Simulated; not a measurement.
## Al2O3 (R-3c): K_Al, q = −2

How does the lattice of Al2O3 (R-3c) respond to K_Al at charge −2, and which states lie at the filling edge? The model is a cell of 80 host atoms with 1 Al taken out and 1 K put in.

Calculated with an electronic-structure code; plane-wave PAW DFT, PBEsol; relaxation and single points of a defect supercell at fixed charge in a uniform background.

## 1. Set-up

The cell holds 80 atoms: 31 Al, 1 K and 48 O. Cell: a = 10.278 Å, b = 10.278 Å, c = 10.278 Å, α = 55.3°, β = 55.3°, γ = 55.3°. It derives from Al2O3 (space group R-3c). Nearest the centre at fractional (0.426, 0.426, 0.426): K2 at 0.00 Å, O49 at 1.86 Å, O20 at 1.86 Å, O26 at 1.86 Å, O47 at 1.97 Å, O25 at 1.97 Å, O18 at 1.97 Å, Al1 at 2.66 Å. The cell carries charge −2.

Coordinates:

```xyz
80
Lattice="4.7733 2.7559 8.6752 -4.7733 2.7559 8.6752 0.0000 -5.5117 8.6752" Properties=species:S:1:pos:R:3 pbc="T T T"
Al    0.0000    0.0000    8.4317
K     0.0000    0.0000   11.0876
Al    0.0000    0.0000    1.9253
Al    0.0000    0.0000    4.5811
O     0.9268   -1.3779    5.4220
O     1.6567    0.1137    7.5908
O    -1.6567   -0.1137    5.4220
O     0.7299    1.4916    5.4220
O    -0.7299   -1.4916    7.5908
O    -0.9268    1.3779    7.5908
Al    0.0000   -2.7559   12.7694
Al    0.0000   -2.7559   15.4252
Al    0.0000   -2.7559    6.2629
Al    0.0000   -2.7559    8.9188
O     0.9268   -4.1338    9.7597
O     1.6567   -2.6422   11.9285
O    -1.6567   -2.8696    9.7597
O     0.7299   -1.2642    9.7597
O    -0.7299   -4.2475   11.9285
O    -0.9268   -1.3779   11.9285
Al   -2.3867    1.3779   12.7694
Al   -2.3867    1.3779   15.4252
Al   -2.3867    1.3779    6.2629
Al   -2.3867    1.3779    8.9188
O    -1.4598    0.0000    9.7597
O    -0.7299    1.4916   11.9285
O    -4.0434    1.2642    9.7597
O    -1.6567    2.8696    9.7597
O    -3.1166   -0.1137   11.9285
O    -3.3135    2.7559   11.9285
Al   -2.3867   -1.3779   17.1070
Al   -2.3867   -1.3779   19.7628
Al   -2.3867   -1.3779   10.6005
Al   -2.3867   -1.3779   13.2564
O    -1.4598   -2.7559   14.0973
O    -0.7299   -1.2642   16.2661
O    -4.0434   -1.4916   14.0973
O    -1.6567    0.1137   14.0973
O    -3.1166   -2.8696   16.2661
O    -3.3135    0.0000   16.2661
Al    2.3867    1.3779   12.7694
Al    2.3867    1.3779   15.4252
Al    2.3867    1.3779    6.2629
Al    2.3867    1.3779    8.9188
O     3.3135    0.0000    9.7597
O     4.0434    1.4916   11.9285
O     0.7299    1.2642    9.7597
O     3.1166    2.8696    9.7597
O     1.6567   -0.1137   11.9285
O     1.4598    2.7559   11.9285
Al    2.3867   -1.3779   17.1070
Al    2.3867   -1.3779   19.7628
Al    2.3867   -1.3779   10.6005
Al    2.3867   -1.3779   13.2564
O     3.3135   -2.7559   14.0973
O     4.0434   -1.2642   16.2661
O     0.7299   -1.4916   14.0973
O     3.1166    0.1137   14.0973
O     1.6567   -2.8696   16.2661
O     1.4598    0.0000   16.2661
Al    0.0000    2.7559   17.1070
Al    0.0000    2.7559   19.7628
Al    0.0000    2.7559   10.6005
Al    0.0000    2.7559   13.2564
O     0.9268    1.3779   14.0973
O     1.6567    2.8696   16.2661
O    -1.6567    2.6422   14.0973
O     0.7299    4.2475   14.0973
O    -0.7299    1.2642   16.2661
O    -0.9268    4.1338   16.2661
Al    0.0000    0.0000   21.4446
Al    0.0000    0.0000   24.1004
Al    0.0000    0.0000   14.9382
Al    0.0000    0.0000   17.5940
O     0.9268   -1.3779   18.4349
O     1.6567    0.1137   20.6037
O    -1.6567   -0.1137   18.4349
O     0.7299    1.4916   18.4349
O    -0.7299   -1.4916   20.6037
O    -0.9268    1.3779   20.6037
```

The host's dielectric constants go in as inputs: (3.29, 3.29, 3.26) for the electrons alone, (9.66, 9.66, 11.75) with the ions, from a response run on this crystal (DFPT, PBEsol) at that run's own cell.

The cell's shortest repeat is 9.5 Å.

## 2. Relaxation, PBEsol

Each atom starts 0.05 Å or so off its site in a random direction: a symmetric start keeps its symmetry, and would miss off-centre moves and Jahn–Teller distortions. Forces are taken at one point at (¼, ¼, ¼). The cell holds 2 electrons more than the neutral one, with a uniform background that keeps it neutral on the whole.

Input file qm2.relax/input.yaml:

```yaml
crystal:
  lattice:
    - [2.38665266, 1.37793456, 4.33762254]
    - [-2.38665266, 1.37793456, 4.33762254]
    - [0.0, -2.75586912, 4.33762254]
  atoms:
    - { symbol: Al, position: [0.6479532, 0.6479532, 0.6479532] }
    - { symbol: Al, position: [0.8520468, 0.8520468, 0.8520468] }
    - { symbol: Al, position: [0.1479532, 0.1479532, 0.1479532] }
    - { symbol: Al, position: [0.3520468, 0.3520468, 0.3520468] }
    - { symbol: O, position: [0.44416831, 0.05583169, 0.75] }
    - { symbol: O, position: [0.94416831, 0.25, 0.55583169] }
    - { symbol: O, position: [0.05583169, 0.75, 0.44416831] }
    - { symbol: O, position: [0.75, 0.44416831, 0.05583169] }
    - { symbol: O, position: [0.25, 0.55583169, 0.94416831] }
    - { symbol: O, position: [0.55583169, 0.94416831, 0.25] }
  supercell: [2, 2, 2]
  defects: [{ substitution: { at: 1, symbol: K } }]
total_charge: -2
basis:
  ecutwfc: 420
  xc_grid: 2
hamiltonian:
  xc: pbesol
  pseudopotentials: { kind: paw, paw: { folder: soft_1 }, xc_functional: pbe }
kpoints:
  mp_grid: { grid: [1, 1, 1], shift: [0.25, 0.25, 0.25] }
scf:
  occupations: { method: fixed }
  max_iter: 60
output:
  forces: true
  charged_corrections: { epsilon: [3.29, 3.29, 3.26], static_epsilon: [9.66, 9.66, 11.75] }
relax:
  f_tol: 0.02
  max_steps: 80
  random_displacement: { amplitude: 0.05, seed: 8383 }
checkpoint:
  write: "../qm2.relax.run"
  compress: false
  write_wavefunctions: true
  write_every: 100000
```

Launch:

```console
$ dft run input.yaml --threads 4 --pin off --max-ram 7536MiB --backend cpu --events-out ev --progress --plain --runs-dir out
```

Numbers of over 12 decimals in the logs are rounded to 6 here.

What it wrote:

```text
[... repeated set-up lines and file paths are left out, and long positions are rounded to six places ...]
Engine: dft, aarch64-unknown-linux-gnu
Pseudopotentials: kind: paw
Pseudopotential: Al, paw, valence charge 3, recommended cutoff 420 eV (normal), soft_1/Al.paw
Pseudopotential: K, paw, valence charge 9, recommended cutoff 420 eV (normal), soft_1/K.paw
Pseudopotential: O, paw, valence charge 6, recommended cutoff 420 eV (normal), soft_1/O.paw
Functional definition: PBEsol
  exchange = pbesol_x
  correlation = pbesol_c
Crystal: 80 atoms, lattice volume = 684.717 Å³
Basis set: ecut = 420 eV, 13355 PW (Γ), exchange–correlation on 144×144×144 points (8 copies of the dense FFT grid, shifted against one another)
Bands: 276, of which v1, the nominal top of the filled ones, is band 196 counted from 1 (195 counted from 0)
Symmetry: 1 space group operations
k-points: 1
Non-local potential: Al, projectors of the file, l = 0: 2, l = 1: 2, l = 2: 1
Non-local potential: K, projectors of the file, l = 0: 3, l = 1: 2, l = 2: 2
Non-local potential: O, projectors of the file, l = 0: 2, l = 1: 2, l = 2: 1
PAW form: soft (Blöchl's): semilocal exchange-correlation on the pseudo side does not see the compensation charge
PAW frozen core: Al, regenerated for the run's functional, and the local potential with it (the file was generated under x = pbe(κ = 0.804, μ = 0.219515), c = pbe(β = 0.066725))
PAW frozen core: K, regenerated for the run's functional, and the local potential with it (the file was generated under x = pbe(κ = 0.804, μ = 0.219515), c = pbe(β = 0.066725))
PAW frozen core: O, regenerated for the run's functional, and the local potential with it (the file was generated under x = pbe(κ = 0.804, μ = 0.219515), c = pbe(β = 0.066725))
PAW one-centre angular grid: Al, 110 points (default); XC on 64 Gauss nodes
PAW one-centre angular grid: K, 110 points (default); XC on 64 Gauss nodes
PAW one-centre angular grid: O, 110 points (default); XC on 64 Gauss nodes
Initial density: superposition of atomic densities (chi_scale 0.1, normalization cell, long waves kept (reshape's long-wave potential 0.20 eV rms))
Initial wavefunctions: pseudopotential atomic-orbital guess
Functional: x = pbesol(κ = 0.804, μ = 0.123457), c = pbesol(β = 0.046)
SCF iter   1: F=—  HF=-44814.897751 eV  |F-HF|=—  |Δ(HF+E_count)|=         —  Δρ=1.12e-1  dr2=1.07e2  ethr=3.10e-3  ⟨swp⟩=5.0  Hψ=1126  notcnv=0  defer=78
preconditioner: auto → Resta (q_TF=auto, 2.486 Å⁻¹)  ε∞=3.4  [insulator: Δε(μ)=6.821 eV  Ē_g=18.275 eV  n_scr=174 (ndim 8)  ℏωp=28.0 eV  f_vac=0.000  ε∞_Penn≈3.4]
SCF iter   2: F=—  HF=-44786.364073 eV  |F-HF|=—  |Δ(HF+E_count)|=    2.85e1  Δρ=4.28e-2  dr2=1.23e1  ethr=3.10e-3  ⟨swp⟩=3.0  Hψ=487  notcnv=0  defer=78
SCF iter   3: F=—  HF=-44782.945369 eV  |F-HF|=—  |Δ(HF+E_count)|=    3.42e0  Δρ=1.85e-2  dr2=2.13e0  ethr=3.10e-3  ⟨swp⟩=2.0  Hψ=484  notcnv=0  defer=77
SCF iter   4: F=—  HF=-44782.415159 eV  |F-HF|=—  |Δ(HF+E_count)|=   5.30e-1  Δρ=3.64e-3  dr2=6.10e-2  ethr=5.45e-4  ⟨swp⟩=3.0  Hψ=482  notcnv=0  defer=78
SCF iter   5: F=—  HF=-44782.416260 eV  |F-HF|=—  |Δ(HF+E_count)|=   1.10e-3  Δρ=1.47e-3  dr2=1.06e-2  ethr=1.56e-5  ⟨swp⟩=3.0  Hψ=483  notcnv=0  defer=78
SCF iter   6: F=—  HF=-44782.414605 eV  |F-HF|=—  |Δ(HF+E_count)|=   1.65e-3  Δρ=4.55e-4  dr2=1.10e-3  ethr=2.69e-6  ⟨swp⟩=2.0  Hψ=373  notcnv=0  defer=78
SCF iter   7: F=—  HF=-44782.415199 eV  |F-HF|=—  |Δ(HF+E_count)|=   5.95e-4  Δρ=1.31e-4  dr2=9.89e-5  ethr=2.80e-7  ⟨swp⟩=2.0  Hψ=427  notcnv=0  defer=78
SCF iter   8: F=—  HF=-44782.415212 eV  |F-HF|=—  |Δ(HF+E_count)|=   1.30e-5  Δρ=6.03e-5  dr2=2.08e-5  ethr=2.55e-9  ⟨swp⟩=5.0  Hψ=835  notcnv=0
SCF iter   9: F=-44782.415210 eV  HF=-44782.415210 eV  |F-HF|=9.18e-8  |Δ(HF+E_count)|=   2.01e-6  Δρ=1.18e-5  dr2=8.53e-7  ethr=2.55e-9  ⟨swp⟩=5.0  Hψ=699  notcnv=0
SCF 1 converged in 9 iterations: F = -44782.415210 eV  dr2 = 8.53e-7
  greatest PAW one-centre occupation: 0.992 electrons in one spin orbital (limit 2), on the K atom at site 1 (counted from 0), in its partial waves of l = 0
relax step   1: F+E_penalty+E_count = -44782.41521040 eV  Δ(F+E_penalty+E_count) = +0.000e0 eV  max|allowed force component| = 1.134e1 eV/Å  Δτ_max = 0.0000 Å  (9 SCF iters, dr2 threshold 1.00e-5 eV, accepted)
[... the SCF cycles and remarks between the steps are left out from here to the last step ...]
relax step   2: F+E_penalty+E_count = -44790.82918747 eV  Δ(F+E_penalty+E_count) = -8.414e0 eV  max|allowed force component| = 4.868e0 eV/Å  Δτ_max = 0.1956 Å  (6 SCF iters, dr2 threshold 1.00e-4 eV, accepted)
relax step   3: F+E_penalty+E_count = -44793.98265552 eV  Δ(F+E_penalty+E_count) = -3.153e0 eV  max|allowed force component| = 1.159e0 eV/Å  Δτ_max = 0.1952 Å  (6 SCF iters, dr2 threshold 1.00e-4 eV, accepted)
relax step   4: F+E_penalty+E_count = -44794.36430384 eV  Δ(F+E_penalty+E_count) = -3.816e-1 eV  max|allowed force component| = 6.274e-1 eV/Å  Δτ_max = 0.2000 Å  (6 SCF iters, dr2 threshold 8.40e-5 eV, accepted)
relax step   5: F+E_penalty+E_count = -44794.47360822 eV  Δ(F+E_penalty+E_count) = -1.093e-1 eV  max|allowed force component| = 1.080e-1 eV/Å  Δτ_max = 0.1019 Å  (5 SCF iters, dr2 threshold 2.46e-5 eV, accepted)
relax step   6: F+E_penalty+E_count = -44794.47649422 eV  Δ(F+E_penalty+E_count) = -2.886e-3 eV  max|allowed force component| = 2.305e-2 eV/Å  Δτ_max = 0.0166 Å  (5 SCF iters, dr2 threshold 7.29e-7 eV, accepted)
SCF iter   1: F=—  HF=-44794.476215 eV  |F-HF|=—  |Δ(HF+E_count)|=         —  Δρ=1.43e-4  dr2=1.56e-4  ethr=5.91e-7  ⟨swp⟩=4.0  Hψ=541  notcnv=0  defer=78
SCF iter   2: F=—  HF=-44794.476164 eV  |F-HF|=—  |Δ(HF+E_count)|=   5.11e-5  Δρ=6.23e-5  dr2=2.92e-5  ethr=3.98e-8  ⟨swp⟩=2.0  Hψ=480  notcnv=0  defer=74
SCF iter   3: F=—  HF=-44794.476654 eV  |F-HF|=—  |Δ(HF+E_count)|=   4.89e-4  Δρ=2.01e-5  dr2=2.23e-6  ethr=7.46e-9  ⟨swp⟩=2.0  Hψ=398  notcnv=0  defer=74
SCF iter   4: F=—  HF=-44794.476653 eV  |F-HF|=—  |Δ(HF+E_count)|=   4.59e-7  Δρ=6.81e-6  dr2=2.55e-7  ethr=5.68e-10  ⟨swp⟩=2.0  Hψ=398  notcnv=0  defer=74
SCF iter   5: F=-44794.476653 eV  HF=-44794.476653 eV  |F-HF|=2.18e-10  |Δ(HF+E_count)|=   3.80e-8  Δρ=1.51e-6  dr2=1.22e-8  ethr=2.55e-11  ⟨swp⟩=4.0  Hψ=817  notcnv=0
SCF 7 converged in 5 iterations: F = -44794.476653 eV  dr2 = 1.22e-8
relax step   7: F+E_penalty+E_count = -44794.47665307 eV  Δ(F+E_penalty+E_count) = -1.589e-4 eV  max|allowed force component| = 2.042e-3 eV/Å  Δτ_max = 0.0031 Å  (5 SCF iters, accepted)
NSCF: frozen V_eff on 1 k-points
the band table was solved once a step of the walk had ended and its energy, with any forces and stress, was formed, with the checks that follow a solve (1407 applications of the Hamiltonian). They found nothing against the state; [...]
SCF converged after 5 iterations
Free energy (F): -44794.476653 eV
Harris-Foulkes:  -44794.476653 eV  (|F-HF|=2.18e-10)
Internal energy: -44794.476653 eV  (E = F + TS)
E sigma→0 (E₀):  -44794.476653 eV
Fermi energy:    8.745280 eV
--- Per-component energies (eV) ---
  E_band       = 466.624673
  E_kinetic    = 9383.529417
  E_local      = -16006.298640  (includes V_loc(G=0)·N_el)
  E_nonlocal   = 2845.496999
  E_hartree    = 6045.680214
  E_xc         = -4802.944120
  E_vxc        = -5583.723705  (∫ρ·V_xc dr)
  E_paw        = -22494.155897  (= ΣΔE_a)
  E_vpaw       = -2263.777196  (= ΣTr[D̂ρ^β])
  E_aug_tail   = 0.038156  (compensation charges beyond the density's cutoff)
  E_ewald      = -19768.217799
  E_core_change = 2.395016  (= ΣΔE_core)
  E_smearing   = -0.000000  (= −TS)
  E_closure    = 0.000000  (closes the sum)
  E_deformation_potential = -37.552466  (in the stress; not in F)
  Σ components = -44794.476653   (vs F -44794.476653, Δ=0.00e0)
--- Forces (eV/Å), atoms counted from 1 ---
  atom   1  Al     0.00004122    -0.00003822     0.00135503
  atom   2  K     -0.00015687    -0.00015369    -0.00072825
  [... 15 atoms left out ...]
  atom  18  O     -0.00019707    -0.00093881    -0.00121849
  [... 1 atom left out ...]
  atom  20  O     -0.00142003     0.00008002    -0.00062467
  [... 4 atoms left out ...]
  atom  25  O     -0.00068051     0.00066780    -0.00143504
  atom  26  O      0.00083466     0.00093032    -0.00058622
  [... 20 atoms left out ...]
  atom  47  O      0.00090285     0.00031074    -0.00127031
  [... 1 atom left out ...]
  atom  49  O      0.00051351    -0.00117860    -0.00051021
  [... 3 atoms left out ...]
  atom  53  Al     0.00100015     0.00043561     0.00116090
  [... 9 atoms left out ...]
  atom  63  Al    -0.00062580     0.00051401     0.00108405
  [... 17 atoms left out ...]
  max |Σ_I F_I| component: 4.16e-5 eV/Å
--- Charged-cell corrections in eV (Makov–Payne, q = -2.000 e, ε = [9.660, 9.660, 11.750]) ---
  F (periodic)     = -44794.476653  (uncorrected; the corrections below are reported, never added to it)
  E_corr1          = +0.915199  (monopole, q²α_M/2ε̄L, of the cell on which ε is isotropic)
  F Makov-Payne    = -44793.561454  (F + E_corr1; no measured alignment; for a localised charge, not one spread in a band: unchecked)
  no potential alignment in this run, which stands beside a crystal: run the host's input off dft write-host-input, and read the two finished runs by dft place-levels (neither reads a slab, a wire or a sheet, whose cell leaves a vacuum)
--- Band table (eV) ---
  k-point 0: bands = ["-17.4915", "-11.5359", "-11.0171", "-10.6327", [... 268 left out ...] "20.6334", "20.6850", "20.7143", "20.7203"]
--- Relaxed structure (7 steps of the walk, 7 accepted, 0 SCFs on fresh bases) ---
  F+E_penalty+E_count = -44794.47665307 eV   max|allowed force component| = 2.042e-3 eV/Å
  atoms:
    - { symbol: Al, position: [0.329928, 0.330398, 0.330049] }
    - { symbol: K, position: [0.444080, 0.444542, 0.444191] }
    [... 15 atoms left out ...]
    - { symbol: O, position: [0.376678, 0.203919, 0.531417] }
    [... 1 atom left out ...]
    - { symbol: O, position: [0.231934, 0.473881, 0.672996] }
    [... 4 atoms left out ...]
    - { symbol: O, position: [0.203451, 0.531766, 0.376801] }
    - { symbol: O, position: [0.473410, 0.673352, 0.232048] }
    [... 20 atoms left out ...]
    - { symbol: O, position: [0.531296, 0.377149, 0.203570] }
    [... 1 atom left out ...]
    - { symbol: O, position: [0.672881, 0.232393, 0.473534] }
    [... 3 atoms left out ...]
    - { symbol: Al, position: [0.574723, 0.075873, 0.569925] }
    [... 9 atoms left out ...]
    - { symbol: Al, position: [0.569801, 0.575197, 0.075524] }
    [... 17 atoms left out ...]
```

Elapsed: 71 s, on 4 threads of Arm Neoverse V1, shared host; peak memory 1.4 GiB.

Relaxation path:

```tsv
step	energy less that of the first step (eV)	largest force component (eV/Å)
1	0.0000	11.3373
2	-8.4140	4.8679
3	-11.5674	1.1593
4	-11.9491	0.6274
5	-12.0584	0.1080
6	-12.0613	0.0230
7	-12.0614	0.0020
```

The atoms that moved most (Å, from the sites as typed, ahead of the random displacement, the mean shift of all atoms taken out):

```tsv
atom	dx	dy	dz	length
K2	0.000	0.000	0.471	0.471
O49	0.448	-0.002	0.029	0.449
O26	-0.222	0.389	0.029	0.449
O20	-0.226	-0.387	0.029	0.449
O47	0.008	0.117	-0.117	0.165
O18	0.097	-0.065	-0.117	0.165
O25	-0.105	-0.051	-0.117	0.165
Al1	0.000	0.000	0.156	0.156
```

The largest force component ends at 0.0020 eV/Å, within the tolerance of 0.02 eV/Å. The energy fell by 12.06 eV, counted from the randomly displaced start.

Neighbours of K2 at the end:

```tsv
atom	distance (Å)
O49	2.145
O26	2.145
O20	2.145
O47	2.474
O25	2.474
O18	2.474
Al63	2.907
Al53	2.907
Al33	2.907
```

(Part 1 of 2 ends here.)

[Logs are printed without paths, hosts, clocks, repeated set-up lines and the standing remarks that a program may print on its own settings, such as how far it seeks lower states.]

[Hosts, paths, dates, database ids (printed as entryN), source tags and the programs' standing remarks are cut or masked in the printed files.]

[A defect's name tells the site on which it was built; relaxed atoms can leave that site.]

[For some hosts the program warned that the k-mesh of the response run may be too coarse for force constants and the static dielectric constant; such warnings are not shown here.]
